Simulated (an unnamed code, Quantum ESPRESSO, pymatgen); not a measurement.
**Ba2CaMoO6: is the PBEsol cell converged?**

The experiment: a structure determination of Ba2CaMoO6 (doi:10.1016/j.jssc.2011.11.007, 2012; from the Crystallography Open Database) gives coordinates of symmetry Fm-3m and, in the standard setting, a = 8.3801 Å; the temperature isn't stated. No second independent entry passed a screen for date, conditions and known doubts. An edge of 8.37823 Å at 300 K is reported in arxiv:2011.00103. The calculations give a static lattice, without the thermal and zero-point expansion that the measured cell holds, so a cell somewhat smaller than measured can be the better one. Before PBEsol is judged against this, how far do numerical settings and the program move its result?

Main program and level: unnamed code; plane-wave DFT, scalar-relativistic, without spin-orbit coupling; levels PBEsol, program as each step says.

### 1. Starting point

Symmetry: Fm-3m, No. 225, cubic system. The conventional cell has a = 8.380 Å, b = 8.380 Å, c = 8.380 Å, α = 90.00°, β = 90.00°, γ = 90.00°. Nearest to Ba lie 12 O at 2.97 Å. Nearest to Ca lie 6 O at 2.28 Å. Nearest to Mo lie 6 O at 1.91 Å. O has 1 Mo at 1.91 Å and 1 Ca at 2.28 Å and 4 Ba at 2.97 Å nearest. Farther neighbours and most contacts between anions are not listed.

As a file:

```cif
data_structure
_symmetry_space_group_name_H-M 'P 1'
_symmetry_Int_Tables_number 1
_cell_length_a 5.9256
_cell_length_b 5.9256
_cell_length_c 5.9256
_cell_angle_alpha 60.000
_cell_angle_beta 60.000
_cell_angle_gamma 60.000
_cell_volume 147.13
loop_
_atom_site_label
_atom_site_type_symbol
_atom_site_fract_x
_atom_site_fract_y
_atom_site_fract_z
_atom_site_occupancy
Ba1 Ba 0.25000 0.25000 0.25000 1
Ba2 Ba 0.75000 0.75000 0.75000 1
Ca3 Ca 0.00000 0.00000 0.00000 1
Mo4 Mo 0.50000 0.50000 0.50000 1
O5 O 0.72814 0.27186 0.27186 1
O6 O 0.27186 0.72814 0.27186 1
O7 O 0.27186 0.72814 0.72814 1
O8 O 0.72814 0.27186 0.72814 1
O9 O 0.27186 0.27186 0.72814 1
O10 O 0.72814 0.72814 0.27186 1
```

### 2. PBEsol, the base run

PBEsol is the base level; it sets the cell against which the other runs are read. The cutoff is 420 eV.

Contents of input.yaml:

```yaml
crystal:
  lattice:
    - [0.0, 4.1900565, 4.1900565]
    - [4.1900565, 0.0, 4.1900565]
    - [4.1900565, 4.1900565, 0.0]
  atoms:
    - { symbol: Ba, position: [0.25, 0.25, 0.25] }
    - { symbol: Ba, position: [0.75, 0.75, 0.75] }
    - { symbol: Ca, position: [0.0, 0.0, 0.0] }
    - { symbol: Mo, position: [0.5, 0.5, 0.5] }
    - { symbol: O, position: [0.72814, 0.27186, 0.27186] }
    - { symbol: O, position: [0.27186, 0.72814, 0.27186] }
    - { symbol: O, position: [0.27186, 0.72814, 0.72814] }
    - { symbol: O, position: [0.72814, 0.27186, 0.72814] }
    - { symbol: O, position: [0.27186, 0.27186, 0.72814] }
    - { symbol: O, position: [0.72814, 0.72814, 0.27186] }
kpoints:
  mp_grid: { grid: [6, 6, 6] }
scf:
  occupations: { method: fermi_dirac, width: 0.05 }
hamiltonian:
  xc: pbesol
  pseudopotentials: { kind: paw, paw: { folder: soft_1 }, xc_functional: pbe }
relax:
  f_tol: 0.01
  max_steps: 60
  cell: { stress_tol: 0.02 }
output:
  forces: true
  stress: true
  write_density: true
  write_potential: true
  elf: true
  volumetric_format: npy
```

The run is started by

```sh
> dft run input.yaml --threads 4 --pin off --max-ram 16384MiB --backend cpu --events-out ev --progress --plain --runs-dir out
```

Numbers of over 12 decimals in the logs are rounded to 6 here.

What it wrote:

```text
Engine: dft, aarch64-unknown-linux-gnu
Pseudopotentials: kind: paw
Pseudopotential: Ba, paw, valence charge 10, recommended cutoff 420 eV (normal), soft_1/Ba.paw
Pseudopotential: Ca, paw, valence charge 10, recommended cutoff 420 eV (normal), soft_1/Ca.paw
Pseudopotential: Mo, paw, valence charge 14, recommended cutoff 420 eV (normal), soft_1/Mo.paw
Pseudopotential: O, paw, valence charge 6, recommended cutoff 420 eV (normal), soft_1/O.paw
Functional definition: PBEsol
  exchange = pbesol_x
  correlation = pbesol_c
Crystal: 10 atoms, lattice volume = 147.126 Å³
Basis set: ecut = 420 eV, 2891 PW (Γ), exchange–correlation on 80×80×80 points (8 copies of the dense FFT grid, shifted against one another)
Bands: 50, of which v1, the nominal top of the filled ones, is band 40 counted from 1 (39 counted from 0)
Symmetry: 48 space group operations
Space group: Fm-3m (ITA 225), of the structure as read, at distance tolerance 5.3e-5 Å
k-points: 16 of 216
Non-local potential: Ba, projectors of the file, l = 0: 3, l = 1: 2, l = 2: 2, l = 3: 2
Non-local potential: Ca, projectors of the file, l = 0: 3, l = 1: 2, l = 2: 2
Non-local potential: Mo, projectors of the file, l = 0: 3, l = 1: 2, l = 2: 2, l = 3: 1
Non-local potential: O, projectors of the file, l = 0: 2, l = 1: 2, l = 2: 1
PAW form: soft (Blöchl's): semilocal exchange-correlation on the pseudo side does not see the compensation charge
PAW frozen core: Ba, regenerated for the run's functional, and the local potential with it (the file was generated under x = pbe(κ = 0.804, μ = 0.219515), c = pbe(β = 0.066725))
PAW frozen core: Ca, regenerated for the run's functional, and the local potential with it (the file was generated under x = pbe(κ = 0.804, μ = 0.219515), c = pbe(β = 0.066725))
PAW frozen core: Mo, regenerated for the run's functional, and the local potential with it (the file was generated under x = pbe(κ = 0.804, μ = 0.219515), c = pbe(β = 0.066725))
PAW frozen core: O, regenerated for the run's functional, and the local potential with it (the file was generated under x = pbe(κ = 0.804, μ = 0.219515), c = pbe(β = 0.066725))
PAW one-centre angular grid: Ba, 194 points (default); XC on 64 Gauss nodes
PAW one-centre angular grid: Ca, 110 points (default); XC on 64 Gauss nodes
PAW one-centre angular grid: Mo, 590 points (default); XC on 64 Gauss nodes
PAW one-centre angular grid: O, 110 points (default); XC on 64 Gauss nodes
Initial density: superposition of atomic densities (chi_scale 0.1, normalization cell, long waves kept (reshape's long-wave potential 0.01 eV rms))
Initial wavefunctions: pseudopotential atomic-orbital guess
Functional: x = pbesol(κ = 0.804, μ = 0.123457), c = pbesol(β = 0.046)
SCF iter   1: F=—  HF=-21805.832018 eV  |F-HF|=—  |Δ(HF+E_count)|=         —  Δρ=1.06e-1  dr2=4.71e1  ethr=3.10e-3  ⟨swp⟩=14.8  Hψ=4378  notcnv=0  defer=1
preconditioner: auto → Resta (q_TF=auto, 2.465 Å⁻¹)  ε∞=4.6  [insulator: Δε(μ)=2.825 eV  Ē_g=13.174 eV  σ=0.050 eV  W_gap=1.00  n_scr=26 (ndim 8)  ℏωp=24.9 eV  f_vac=0.000  D(μ)=0.00/eV (n_scr^D=0)  ε∞_Penn≈4.6]
SCF iter   2: F=—  HF=-21794.559615 eV  |F-HF|=—  |Δ(HF+E_count)|=    1.13e1  Δρ=3.00e-2  dr2=1.81e0  ethr=3.10e-3  ⟨swp⟩=5.2  Hψ=3148  notcnv=0  defer=51
SCF iter   3: F=—  HF=-21794.301229 eV  |F-HF|=—  |Δ(HF+E_count)|=   2.58e-1  Δρ=1.46e-2  dr2=2.75e-1  ethr=2.26e-3  ⟨swp⟩=4.2  Hψ=1361  notcnv=0  defer=58
SCF iter   4: F=—  HF=-21794.312003 eV  |F-HF|=—  |Δ(HF+E_count)|=   1.08e-2  Δρ=9.47e-3  dr2=1.52e-1  ethr=3.44e-4  ⟨swp⟩=4.1  Hψ=1762  notcnv=0  defer=58
SCF iter   5: F=—  HF=-21794.289454 eV  |F-HF|=—  |Δ(HF+E_count)|=   2.25e-2  Δρ=3.20e-3  dr2=1.99e-2  ethr=1.90e-4  ⟨swp⟩=2.9  Hψ=1176  notcnv=0  defer=57
SCF iter   6: F=—  HF=-21794.288063 eV  |F-HF|=—  |Δ(HF+E_count)|=   1.39e-3  Δρ=6.74e-4  dr2=1.26e-3  ethr=2.49e-5  ⟨swp⟩=2.7  Hψ=1454  notcnv=0  defer=57
SCF iter   7: F=—  HF=-21794.288130 eV  |F-HF|=—  |Δ(HF+E_count)|=   6.70e-5  Δρ=2.12e-4  dr2=1.17e-4  ethr=1.58e-6  ⟨swp⟩=2.0  Hψ=843  notcnv=0  defer=57
SCF iter   8: F=—  HF=-21794.288128 eV  |F-HF|=—  |Δ(HF+E_count)|=   2.25e-6  Δρ=2.23e-5  dr2=1.21e-6  ethr=1.47e-7  ⟨swp⟩=2.1  Hψ=862  notcnv=0  defer=57
SCF iter   9: F=—  HF=-21794.288139 eV  |F-HF|=—  |Δ(HF+E_count)|=   1.17e-5  Δρ=6.80e-6  dr2=1.00e-7  ethr=1.25e-10  ⟨swp⟩=8.7  Hψ=4964  notcnv=0
SCF iter  10: F=-21794.288139 eV  HF=-21794.288139 eV  |F-HF|=7.28e-12  |Δ(HF+E_count)|=   1.79e-8  Δρ=8.05e-7  dr2=8.68e-10  ethr=1.25e-10  ⟨swp⟩=8.0  Hψ=4437  notcnv=0
SCF 1 converged in 10 iterations: F = -21794.288139 eV  dr2 = 8.68e-10
  greatest PAW one-centre occupation: 0.999 electrons in one spin orbital (limit 2), on the Mo atom at site 3 (counted from 0), in its partial waves of l = 0
relax step   1: F+E_penalty+E_count = -21794.28813948 eV  Δ(F+E_penalty+E_count) = +0.000e0 eV  max|allowed force component| = 3.334e-1 eV/Å  Δτ_max = 0.0000 Å  P = -1.153 GPa  Ω = 147.126 Å³  (10 SCF iters, dr2 threshold 1.00e-7 eV, accepted)
[...]
relax step   2: F+E_penalty+E_count = -21794.31231654 eV  Δ(F+E_penalty+E_count) = -2.418e-2 eV  max|allowed force component| = 7.961e-2 eV/Å  Δτ_max = 0.0188 Å  P = +1.008 GPa  Ω = 143.554 Å³  energy of the carried Pulay correction = +7.178e-3 eV  (6 SCF iters, dr2 threshold 1.00e-6 eV, accepted)
[...]
relax step   3: F+E_penalty+E_count = -21794.31468903 eV  Δ(F+E_penalty+E_count) = -2.372e-3 eV  max|allowed force component| = 1.095e-2 eV/Å  Δτ_max = 0.0049 Å  P = -0.106 GPa  Ω = 144.966 Å³  energy of the carried Pulay correction = +4.319e-3 eV  (6 SCF iters, dr2 threshold 1.00e-6 eV, accepted)
[...]
relax step   4: F+E_penalty+E_count = -21794.31491312 eV  Δ(F+E_penalty+E_count) = -2.241e-4 eV  max|allowed force component| = 5.211e-4 eV/Å  Δτ_max = 0.0001 Å  P = -0.003 GPa  Ω = 144.872 Å³  energy of the carried Pulay correction = +4.509e-3 eV  (6 SCF iters, accepted)
[...]
relax step   5: F+E_penalty+E_count = -21794.31082449 eV  Δ(F+E_penalty+E_count) = +4.089e-3 eV  max|allowed force component| = 5.930e-4 eV/Å  Δτ_max = 0.0000 Å  P = -0.051 GPa  Ω = 144.872 Å³  stress off target by 5.13e-2 GPa  SCF on the basis re-selected at this cell (its energy is not comparable with the rows above)  (6 SCF iters)
[...]
relax step   6: F+E_penalty+E_count = -21794.31095010 eV  Δ(F+E_penalty+E_count) = -1.256e-4 eV  max|allowed force component| = 1.495e-4 eV/Å  Δτ_max = 0.0001 Å  P = -0.000 GPa  Ω = 144.814 Å³  energy of the carried Pulay correction = +1.165e-4 eV  (6 SCF iters, accepted)
[...]
relax step   7: F+E_penalty+E_count = -21794.31081542 eV  Δ(F+E_penalty+E_count) = +1.347e-4 eV  max|allowed force component| = 1.505e-4 eV/Å  Δτ_max = 0.0000 Å  P = -0.001 GPa  Ω = 144.814 Å³  stress off target by 1.09e-3 GPa  SCF on the basis re-selected at this cell (its energy is not comparable with the rows above)  (8 SCF iters)
basis re-selected at this cell: Δ(F+E_penalty+E_count) = +1.347e-4 eV, ΔP = -0.001 GPa vs the last step (what re-selecting the basis moved, of the pressure what is left beyond the Pulay correction that the steps carried, after the strain that the cell walked since its last selection, with what the two solves' SCF thresholds leave and, on support functions, any second-order correction that the steps lacked; it is no m [...]
SCF converged after 8 iterations
Free energy (F): -21794.310815 eV
Harris-Foulkes:  -21794.310815 eV  (|F-HF|=0.00e0)
Internal energy: -21794.310815 eV  (E = F + TS)
E sigma→0 (E₀):  -21794.310815 eV
Fermi energy:    10.304119 eV
--- Per-component energies (eV) ---
  E_band       = -273.982951
  E_kinetic    = 2007.311036
  E_local      = -4638.590724  (includes V_loc(G=0)·N_el)
  E_nonlocal   = 738.856470
  E_hartree    = 1687.626987
  E_xc         = -1124.029548
  E_vxc        = -1184.428839  (∫ρ·V_xc dr)
  E_paw        = -15155.475068  (= ΣΔE_a)
  E_vpaw       = -572.389478  (= ΣTr[D̂ρ^β])
  E_aug_tail   = 0.004612  (compensation charges beyond the density's cutoff)
  E_ewald      = -5310.857277
  E_core_change = 0.842697  (= ΣΔE_core)
  E_smearing   = -0.000000  (= −TS)
  E_closure    = 0.000000  (closes the sum)
  Σ components = -21794.310815   (vs F -21794.310815, Δ=0.00e0)
--- Forces (eV/Å), atoms counted from 1 ---
  atom   1  Ba     0.00000000    -0.00000000    -0.00000000
  atom   2  Ba    -0.00000000     0.00000000     0.00000000
  atom   3  Ca    -0.00000000     0.00000000     0.00000000
  atom   4  Mo     0.00000000    -0.00000000    -0.00000000
  atom   5  O     -0.00015046     0.00000000    -0.00000000
  atom   6  O     -0.00000000    -0.00015046    -0.00000000
  atom   7  O      0.00015046     0.00000000     0.00000000
  atom   8  O      0.00000000     0.00015046     0.00000000
  atom   9  O      0.00000000    -0.00000000    -0.00015046
  atom  10  O      0.00000000     0.00000000     0.00015046
  max |Σ_I F_I| component: 1.74e-17 eV/Å
--- Stress (GPa, compression-positive) ---
       -0.001095      -0.000000      -0.000000
        0.000000      -0.001095       0.000000
       -0.000000      -0.000000      -0.001095
  P = ⅓ Tr σ = -0.0011 GPa (-0.011 kbar)
--- Band table (eV; the first three rows and the last of 16) ---
  k-point 0: bands = [... 36 lower, 8.9053, 9.1920, 9.1920, 9.1920, 11.7202, 11.7202, 11.7202, 13.7955, ... 6 higher]
  k-point 1: bands = [... 36 lower, 8.7653, 9.0806, 9.0806, 9.1273, 11.7818, 11.8488, 11.8488, 14.1242, ... 6 higher]
  k-point 2: bands = [... 36 lower, 8.5284, 8.8398, 8.8398, 8.9721, 11.9447, 12.0535, 12.0535, 14.9260, ... 6 higher]
  k-point 15: bands = [... 36 lower, 8.3711, 8.5182, 8.5583, 9.0009, 11.6734, 12.2520, 12.5193, 15.6081, ... 6 higher]
--- Relaxed structure (5 steps of the walk, 5 accepted, 2 SCFs on fresh bases) ---
  F+E_penalty+E_count = -21794.31081542 eV   max|allowed force component| = 1.505e-4 eV/Å   (the final SCF, on the basis selected at the relaxed cell)
  cell:  # Å, volume = 144.8144 Å³
    - [0, 4.167996, 4.167996]
    - [4.167996, 0, 4.167996]
    - [4.167996, 4.167996, 0]
  atoms:
    - { symbol: Ba, position: [0.25, 0.25, 0.25] }
    - { symbol: Ba, position: [0.75, 0.75, 0.75] }
    - { symbol: Ca, position: [0, 1.245263149813477e-19, 0] }
    - { symbol: Mo, position: [0.5, 0.5, 0.5] }
    - { symbol: O, position: [0.729809, 0.270191, 0.270191] }
    - { symbol: O, position: [0.270191, 0.729809, 0.270191] }
    - { symbol: O, position: [0.270191, 0.729809, 0.729809] }
    - { symbol: O, position: [0.729809, 0.270191, 0.729809] }
    - { symbol: O, position: [0.270191, 0.270191, 0.729809] }
    - { symbol: O, position: [0.729809, 0.729809, 0.270191] }
```

Wall time 21 s (4 threads of Arm Neoverse V1, shared host); peak memory 0.6 GiB; 73 s of CPU time.

The PAW files were generated with PBE; the program regenerates their frozen core and local potential for this functional.

Relaxation path:

| step | energy less that of the first step (eV) | largest force component (eV/Å) | pressure (GPa) | volume (Å³) |
| --- | --- | --- | --- | --- |
| 1 | 0.0000 | 0.3334 | -1.15 | 147.13 |
| 2 | -0.0242 | 0.0796 | 1.01 | 143.55 |
| 3 | -0.0265 | 0.0110 | -0.11 | 144.97 |
| 4 | -0.0268 | 0.0005 | 0.00 | 144.87 |
| 5* | -0.0227 | 0.0006 | -0.05 | 144.87 |
| 6 | -0.0228 | 0.0001 | 0.00 | 144.81 |
| 7* | -0.0227 | 0.0001 | 0.00 | 144.81 |

Relaxation steps marked * repeat the geometry before them on a plane-wave basis chosen anew for their cell, so energy and pressure can jump there.

Forces are held to the 48 operations that the run works with; a distortion that breaks them can't arise in this run.

| conventional cell, symmetrised | before | after | change |
| --- | --- | --- | --- |
| a (Å) | 8.380 | 8.336 | -0.5 % |
| b (Å) | 8.380 | 8.336 | -0.5 % |
| c (Å) | 8.380 | 8.336 | -0.5 % |
| volume (Å³/atom) | 14.71 | 14.48 | -1.6 % |

The atoms that moved most (Å, as changes of fractional coordinates times the final cell):

| atom | dx | dy | dz | length |
| --- | --- | --- | --- | --- |
| O7 | 0.014 | 0.000 | 0.000 | 0.014 |
| O8 | 0.000 | 0.014 | 0.000 | 0.014 |
| O10 | 0.000 | 0.000 | 0.014 | 0.014 |
| O5 | -0.014 | 0.000 | 0.000 | 0.014 |
| O6 | 0.000 | -0.014 | 0.000 | 0.014 |
| O9 | 0.000 | 0.000 | -0.014 | 0.014 |

The relaxed structure:

```xyz
10
Lattice="0.0000 4.1680 4.1680 4.1680 0.0000 4.1680 4.1680 4.1680 0.0000" Properties=species:S:1:pos:R:3 pbc="T T T"
Ba    2.0840    2.0840    2.0840
Ba    6.2520    6.2520    6.2520
Ca    0.0000    0.0000    0.0000
Mo    4.1680    4.1680    4.1680
O     2.2523    4.1680    4.1680
O     4.1680    2.2523    4.1680
O     6.0837    4.1680    4.1680
O     4.1680    6.0837    4.1680
O     4.1680    4.1680    2.2523
O     4.1680    4.1680    6.0837
```

Conventional cell: a = 8.3360 Å (-0.53 %); volume 14.481 Å³ an atom.

PBEsol: volume error -1.6 %.

### 3. PBEsol, k-mesh 4×4×4

This run takes the base input with another k-mesh, to see whether the cell has converged in Brillouin-zone sampling.

Changes to input.yaml since step 2:

```diff
@@ -17,3 +17,3 @@
 kpoints:
-  mp_grid: { grid: [6, 6, 6] }
+  mp_grid: { grid: [4, 4, 4] }
 scf:
@@ -30,5 +30 @@
   stress: true
-  write_density: true
-  write_potential: true
-  elf: true
-  volumetric_format: npy
```

What it wrote:

```text
[...]
Crystal: 10 atoms, lattice volume = 147.126 Å³
Basis set: ecut = 420 eV, 2891 PW (Γ), exchange–correlation on 80×80×80 points (8 copies of the dense FFT grid, shifted against one another)
Bands: 50, of which v1, the nominal top of the filled ones, is band 40 counted from 1 (39 counted from 0)
Symmetry: 48 space group operations
[...]
k-points: 8 of 64
[...]
- { symbol: Ba, position: [0.75, 0.75, 0.75] }
    - { symbol: Ca, position: [0, 0, 0] }
    - { symbol: Mo, position: [0.5, 0.5, 0.5] }
    - { symbol: O, position: [0.729807, 0.270193, 0.270193] }
    - { symbol: O, position: [0.270193, 0.729807, 0.270193] }
    - { symbol: O, position: [0.270193, 0.729807, 0.729807] }
    - { symbol: O, position: [0.729807, 0.270193, 0.729807] }
    - { symbol: O, position: [0.270193, 0.270193, 0.729807] }
    - { symbol: O, position: [0.729807, 0.729807, 0.270193] }
[key lines of the parts left out:]
SCF converged after 10 iterations
Free energy (F): -21794.310106 eV
Fermi energy:    10.290014 eV
P = ⅓ Tr σ = -0.0012 GPa (-0.012 kbar)
```

Run time: 10 s. Hardware: 4 threads; peak memory 0.57 GiB; 36 s of CPU time.

Conventional cell: a = 8.3360 Å (-0.53 %); volume 14.482 Å³ an atom.

PBEsol, k-mesh 4×4×4: volume error -1.6 %, against -1.6 % for PBEsol; the edges move by 0.00 % at most.

### 4. PBEsol, cutoff 300 eV

This run takes the base input with another plane-wave cutoff. Stress converges more slowly with the basis than energy does, so cells feel a low cutoff first.

Changes to input.yaml since step 3:

```diff
@@ -17,3 +17,3 @@
 kpoints:
-  mp_grid: { grid: [4, 4, 4] }
+  mp_grid: { grid: [6, 6, 6] }
 scf:
@@ -30 +30,3 @@
   stress: true
+basis:
+  ecutwfc: 300
```

What it wrote:

```text
Warning: basis.ecutwfc = 300 eV is below the records' recommended 420 eV, and the density's cutoff is lower with it unless basis.ecutrho_ratio is high enough to keep the records' density cutoff: compare with a run at a higher cutoff
[...]
Crystal: 10 atoms, lattice volume = 147.126 Å³
[...]
- { symbol: Ca, position: [0, 0, 0] }
    - { symbol: Mo, position: [0.5, 0.5, 0.5] }
    - { symbol: O, position: [0.729613, 0.270387, 0.270387] }
    - { symbol: O, position: [0.270387, 0.729613, 0.270387] }
    - { symbol: O, position: [0.270387, 0.729613, 0.729613] }
    - { symbol: O, position: [0.729613, 0.270387, 0.729613] }
    - { symbol: O, position: [0.270387, 0.270387, 0.729613] }
    - { symbol: O, position: [0.729613, 0.729613, 0.270387] }
[key lines of the parts left out:]
SCF converged after 8 iterations
Free energy (F): -21792.265176 eV
Fermi energy:    10.383652 eV
P = ⅓ Tr σ = -0.0064 GPa (-0.064 kbar)
```

Elapsed: 21 s, on 4 threads; peak memory 0.51 GiB; 78 s of CPU time.

Conventional cell: a = 8.3209 Å (-0.71 %); volume 14.403 Å³ an atom.

PBEsol, cutoff 300 eV: volume error -2.1 %, against -1.6 % for PBEsol; the edges move by 0.18 % at most.

### 5. PBEsol, cutoff 600 eV

This run takes the base input with another plane-wave cutoff. Stress converges more slowly with the basis than energy does, so cells feel a low cutoff first.

Changes to input.yaml since step 4:

```diff
@@ -31,2 +31,2 @@
 basis:
-  ecutwfc: 300
+  ecutwfc: 600
```

What it wrote:

```text
[...]
Crystal: 10 atoms, lattice volume = 147.126 Å³
Basis set: ecut = 600 eV, 4957 PW (Γ), exchange–correlation on 96×96×96 points (8 copies of the dense FFT grid, shifted against one another)
Bands: 50, of which v1, the nominal top of the filled ones, is band 40 counted from 1 (39 counted from 0)
Symmetry: 48 space group operations
[...]
k-points: 16 of 216
[...]
- { symbol: Mo, position: [0.500000, 0.500000, 0.500000] }
    - { symbol: O, position: [0.729815, 0.270185, 0.270185] }
    - { symbol: O, position: [0.270185, 0.729815, 0.270185] }
    - { symbol: O, position: [0.270185, 0.729815, 0.729815] }
    - { symbol: O, position: [0.729815, 0.270185, 0.729815] }
    - { symbol: O, position: [0.270185, 0.270185, 0.729815] }
    - { symbol: O, position: [0.729815, 0.729815, 0.270185] }
[key lines of the parts left out:]
SCF converged after 9 iterations
Free energy (F): -21794.334426 eV
Fermi energy:    10.306679 eV
P = ⅓ Tr σ = -0.0025 GPa (-0.025 kbar)
```

It took 19 s on 4 threads; peak memory 0.78 GiB.

Conventional cell: a = 8.3354 Å (-0.53 %); volume 14.478 Å³ an atom.

PBEsol, cutoff 600 eV: volume error -1.6 %, against -1.6 % for PBEsol; the edges move by 0.01 % at most.

[end of part 1 of 2]

[Logs are printed without paths, hosts, clocks, repeated set-up lines and the standing remarks that a program may print on its own settings, such as how far it seeks lower states.]

[Hosts, paths, dates, database ids (printed as entryN), source tags and the programs' standing remarks are cut or masked in the printed files.]

[Quantum ESPRESSO's closing line is left out.]

[This study's Quantum ESPRESSO runs used version 7.5.]
